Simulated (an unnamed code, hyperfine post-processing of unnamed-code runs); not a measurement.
## Mn(OH)2 (Pyrochroite): paramagnetic NMR shifts

How far does Mn shift the 1H and 17O resonances of Mn(OH)2 (Pyrochroite) at 330 K?

Main program and level: unnamed code; DFT, PBEsol+U, plane-wave PAW, default files (PAW set soft_2), collinear spin, scalar-relativistic.

Most raw output is cut from this account.

### Step 1. Starting point

Symmetry: P-3m1, No. 164, trigonal system. The conventional cell has a = 3.250 Å, b = 3.250 Å, c = 4.480 Å, α = 90.00°, β = 90.00°, γ = 120.00°. Nearest to Mn lie 6 O at 2.17 Å. Nearest to O lie 1 H at 0.98 Å and 3 Mn at 2.17 Å. Nearest to H lie 1 O at 0.98 Å. Farther neighbours and most contacts between anions are not listed.

The cell is an entry of the Crystallography Open Database; it need not be the form that is stable at ambient conditions. The run's cell holds 10 atoms, a multiple of the primitive cell, so that one ion can be reversed against another. The atoms were relaxed beforehand at this level of theory at fixed cell, with all moments parallel.

### Step 2. Saturated spin state

The hyperfine field is read from the state with all Mn moments parallel, which stands for the saturated paramagnet. A Hubbard U holds the open shell closer to the ion than the plain functional does, which changes how much spin reaches the ligands.

input.yaml reads:

```yaml
crystal:
  lattice:
    - [3.25, 0.0, 0.0]
    - [-3.25, 5.62916512, 0.0]
    - [0.0, 0.0, 4.48]
  atoms:
    - { symbol: Mn, position: [0.0, 0.0, 0.0], spin: 5.0 }
    - { symbol: Mn, position: [0.0, 0.5, 0.0], spin: 5.0 }
    - { symbol: O, position: [0.6666679372, 0.1666679372, 0.7560335011] }
    - { symbol: O, position: [0.6666679372, 0.6666679372, 0.7560335011] }
    - { symbol: O, position: [0.3333320628, 0.3333320628, 0.2439664989] }
    - { symbol: O, position: [0.3333320628, 0.8333320628, 0.2439664989] }
    - { symbol: H, position: [0.6666670276, 0.1666670276, 0.5377604124] }
    - { symbol: H, position: [0.6666670276, 0.6666670276, 0.5377604124] }
    - { symbol: H, position: [0.3333329724, 0.3333329724, 0.4622395876] }
    - { symbol: H, position: [0.3333329724, 0.8333329724, 0.4622395876] }
magnetization:
  spin_polarized: true
kpoints:
  mp_grid: { grid: [8, 8, 6] }
scf:
  lower_state_search: "off"
  occupations: { method: fermi_dirac, width: 0.02 }
hamiltonian:
  xc: pbesol
  hubbard: [{ species: Mn, l: d, u_eff: 3.9 }]
output:
  efg:
    contact_densities: true
    quadrupole_moments_barn: { Mn: 0.33, O: -0.02558, H: 0.00285783 }
  forces: false
  write_density: true
  write_potential: true
  elf: true
  volumetric_format: npy
```

On the command line:

```console
dft run input.yaml --threads 4 --pin off --max-ram 8192MiB --backend cpu --events-out ev --progress --plain --runs-dir out
```

Elapsed: 20 s, on 4 threads of Arm Neoverse V1, shared host; peak memory 1 GiB.

The cell holds 10.00 μB on 2 Mn, so S = 2.50. The contact field is B = (2μ₀/3) μB ρ_s, 7.769 T for 1 e/Å³, and A_iso = γB/(2πS) sums over all ions. The valence part leaves out the polarisation of the shells that the files keep in the core (H has none; for Li and Na most or all inner electrons count as valence):

| site | atom | atoms in cell | links to Mn | field (T) | valence part (T) | A_iso (MHz) |
| --- | --- | --- | --- | --- | --- | --- |
| H | 7 | 4 | 3 Mn through links of 120° (3) | 0.239 | 0.239 | 4.07 |
| O | 3 | 4 | bonded to 3 Mn at 2.17 Å | 10.7 | 11.3 | -24.6 |

Spin density in the bc plane at fractional x = 0.333, with atoms of O and H within 0.2 Å of it.

Ten even steps from '0' (0.00 e/Å³) to '9' (0.21 e/Å³), each cell a mean:
```
576310002576310002
122100001122100001
000000000000000000
000000000000000000
000000000000000000
000000000000000000
000000000000000000
000000000000000000
000003420000003420
121003410121003410
365200001365200000
698310002698310002
```
Columns run along b (6.5 Å), rows up along c (4.5 Å). Atoms in or near the plane, at fractional coordinates: O at (0.33, 0.24), O at (0.83, 0.24), H at (0.33, 0.46), H at (0.83, 0.46).

### Step 3. Spin flips

Above the ordering point the moments are not free: their couplings set the Weiss constant, which scales every shift. Reversing one ion measures these couplings, and shows at once how much of each shift that ion sends.

Changes to input.yaml since step 2:

```diff
@@ -6,4 +6,4 @@
   atoms:
-    - { symbol: Mn, position: [0.0, 0.0, 0.0], spin: 5.0 }
-    - { symbol: Mn, position: [0.0, 0.5, 0.0], spin: 5.0 }
+    - { symbol: Mn, position: [0.0, 0.0, 0.0], spin: -4.2 }
+    - { symbol: Mn, position: [0.0, 0.5, 0.0], spin: 4.2 }
     - { symbol: O, position: [0.6666679372, 0.1666679372, 0.7560335011] }
@@ -31,5 +31 @@
   forces: false
-  write_density: true
-  write_potential: true
-  elf: true
-  volumetric_format: npy
```

Run time: 20 s. Hardware: 4 threads; peak memory 1 GiB; 71 s of CPU time.

The parallel state has -10042.9909 eV at zero smearing. Each flip reverses one ion with all its periodic images. It gives an energy and, by half the change of the contact field, the share of that set of ions in each shift at 330 K (ppm; atoms of one site can get unlike shares):

| atom reversed | energy (eV) | change (meV) | H | O |
| --- | --- | --- | --- | --- |
| Mn1 | -10043.0125 | -21.6 | 376 / 759 | 17900 / 32700 |

In mean-field theory Θ = ΔE (S + 1) / (6 S k_B): Θ = -59 K. Couplings between an ion and its own images are missing, and in this cell images lie no farther than 1.2 times the shortest distance between magnetic ions, so couplings that may matter are lost and this Θ is not relied on. Θ = 0 is used for the shifts.

### Step 4. Cost against result

Spin transfer to the ligands hangs on how far the functional delocalises the open shell, so other levels show how much the fields depend on it.

Contact fields (T) with all moments parallel; times on 4 threads of Arm Neoverse V1, shared host.

| level | moment (μB) | time | H | O |
| --- | --- | --- | --- | --- |
| PBEsol +U Mn 3.9 eV | 10.00 | 20 s | 0.239 | 10.7 |
| LDA +U Mn 3.9 eV | 10.00 | 19 s | 0.224 | 10.3 |
| PBEsol | 10.00 | 16 s | 0.302 | 13.6 |

### Step 5. Scaling to the paramagnet

The shift is δ = B · g μB (S + 1) / (3 k_B (T − Θ)) with g = 2; at 330 K and Θ = 0 K one tesla gives 4749 ppm. The anisotropy is a sum over point dipoles on the Mn ions, scaled alike; on atoms bound to Mn, spin in their own p shell adds an anisotropy that this leaves out.

| site | nucleus | δ_iso (ppm) | with the calculated Θ | reduced anisotropy (ppm) | asymmetry |
| --- | --- | --- | --- | --- | --- |
| H | 1H | 1130 | 964 | 3160 | 0.00 |
| O | 17O | 50600 | 43000 | -1220 | 0.00 |

The reduced anisotropy is δ_zz − δ_iso, with zz the principal value farthest from δ_iso. The Weiss constant adds its own doubt: exchange couplings from semilocal functionals with a U can miss even their sign, and a Θ lower by 100 K would lower every shift by 23 %.

1H MAS at 2.35 T (100.1 MHz), 30 kHz, 330 K; contact and dipolar shift alone, no orbital or quadrupolar part; lines under 1.5 % of the strongest are left out. Lines of the NMR spectrum (strongest = 100):

| position (ppm) | label | intensity |
| --- | --- | --- |
| -964.1 | H -7 | 4.9 |
| -664.3 | H -6 | 19 |
| -364.5 | H -5 | 65 |
| -64.7 | H -4 | 100 |
| 235.2 | H -3 | 69 |
| 535.0 | H -2 | 48 |
| 834.8 | H -1 | 16 |
| 1134.7 | H centre | 31 |
| 1434.5 | H +1 | 41 |
| 1734.3 | H +2 | 23 |
| 2034.2 | H +3 | 22 |
| 2334.0 | H +4 | 34 |
| 2633.8 | H +5 | 13 |
| 2933.6 | H +6 | 25 |
| 3233.5 | H +7 | 26 |
| 3533.3 | H +8 | 25 |
| 3833.1 | H +9 | 17 |
| 4133.0 | H +10 | 9.4 |
| 4432.8 | H +11 | 4.2 |
| 4732.6 | H +12 | 1.6 |

### Step 6. A run that failed

One trial run was spoilt on purpose (a value of the wrong type).

Changes to input.yaml since step 3:

```diff
@@ -6,4 +6,4 @@
   atoms:
-    - { symbol: Mn, position: [0.0, 0.0, 0.0], spin: -4.2 }
-    - { symbol: Mn, position: [0.0, 0.5, 0.0], spin: 4.2 }
+    - { symbol: Mn, position: [0.0, 0.0, 0.0], spin: 5.0 }
+    - { symbol: Mn, position: [0.0, 0.5, 0.0], spin: 5.0 }
     - { symbol: O, position: [0.6666679372, 0.1666679372, 0.7560335011] }
@@ -23,2 +23,3 @@
   occupations: { method: fermi_dirac, width: 0.02 }
+  max_iter: 50
 hamiltonian:
@@ -30,2 +31,3 @@
     quadrupole_moments_barn: { Mn: 0.33, O: -0.02558, H: 0.00285783 }
-  forces: false
+  forces: true
+accuracy: [1, 2]
```

The job ended after 0.02 s (4 threads; peak memory 0.023 GiB).

The program refused it. It gives no fields.

### Step 7. Results

```
spin of Mn                                   : 2.50
Weiss constant, mean field (rough, not used) : -59 K
1H contact shift at 330 K, Θ = 0 K           : 1130 ppm
17O contact shift at 330 K, Θ = 0 K          : 50600 ppm
```

**Reading.** At 330 K the Mn moments shift 1H on H by 1130 ppm and 17O on O by 50600 ppm, scaled with a pure Curie law. No measured Weiss constant is at hand, and the one from single flips is too rough to scale with, so the shifts are given for a pure Curie law; each 30 K of Θ would move them by about 9 %. The flip reverses only 4 of the 6 nearest couplings; if all are alike and farther ones are small, Θ would be near -88 K, and at 330 K every shift would be 0.79 times the value at Θ = 0. The calculated Θ of -59 K would multiply them by 0.85. Over the levels shown that keep the moment, the field at H runs from 0.224 T (LDA +U Mn 3.9 eV) to 0.302 T (PBEsol). 1 further run of this session (trial settings, or flips that did not finish) is not shown. All this holds only well above the ordering temperature and the strongest exchange, neither of which is computed. The orbital (chemical) shift and the pseudocontact shift from g anisotropy are not included. For anions bound to the magnetic ion the point-dipole anisotropy lacks the spin in their own p orbitals, and their lines are broad and relax fast. The dipole sum is for a spherical crystallite; bulk susceptibility, which broadens real lines, and quadrupolar couplings are left out.

[Logs are printed without paths, hosts, clocks, repeated set-up lines and the standing remarks that a program may print on its own settings, such as how far it seeks lower states.]

[Hosts, paths, dates, database ids (printed as entryN), source tags and the programs' standing remarks are cut or masked in the printed files.]
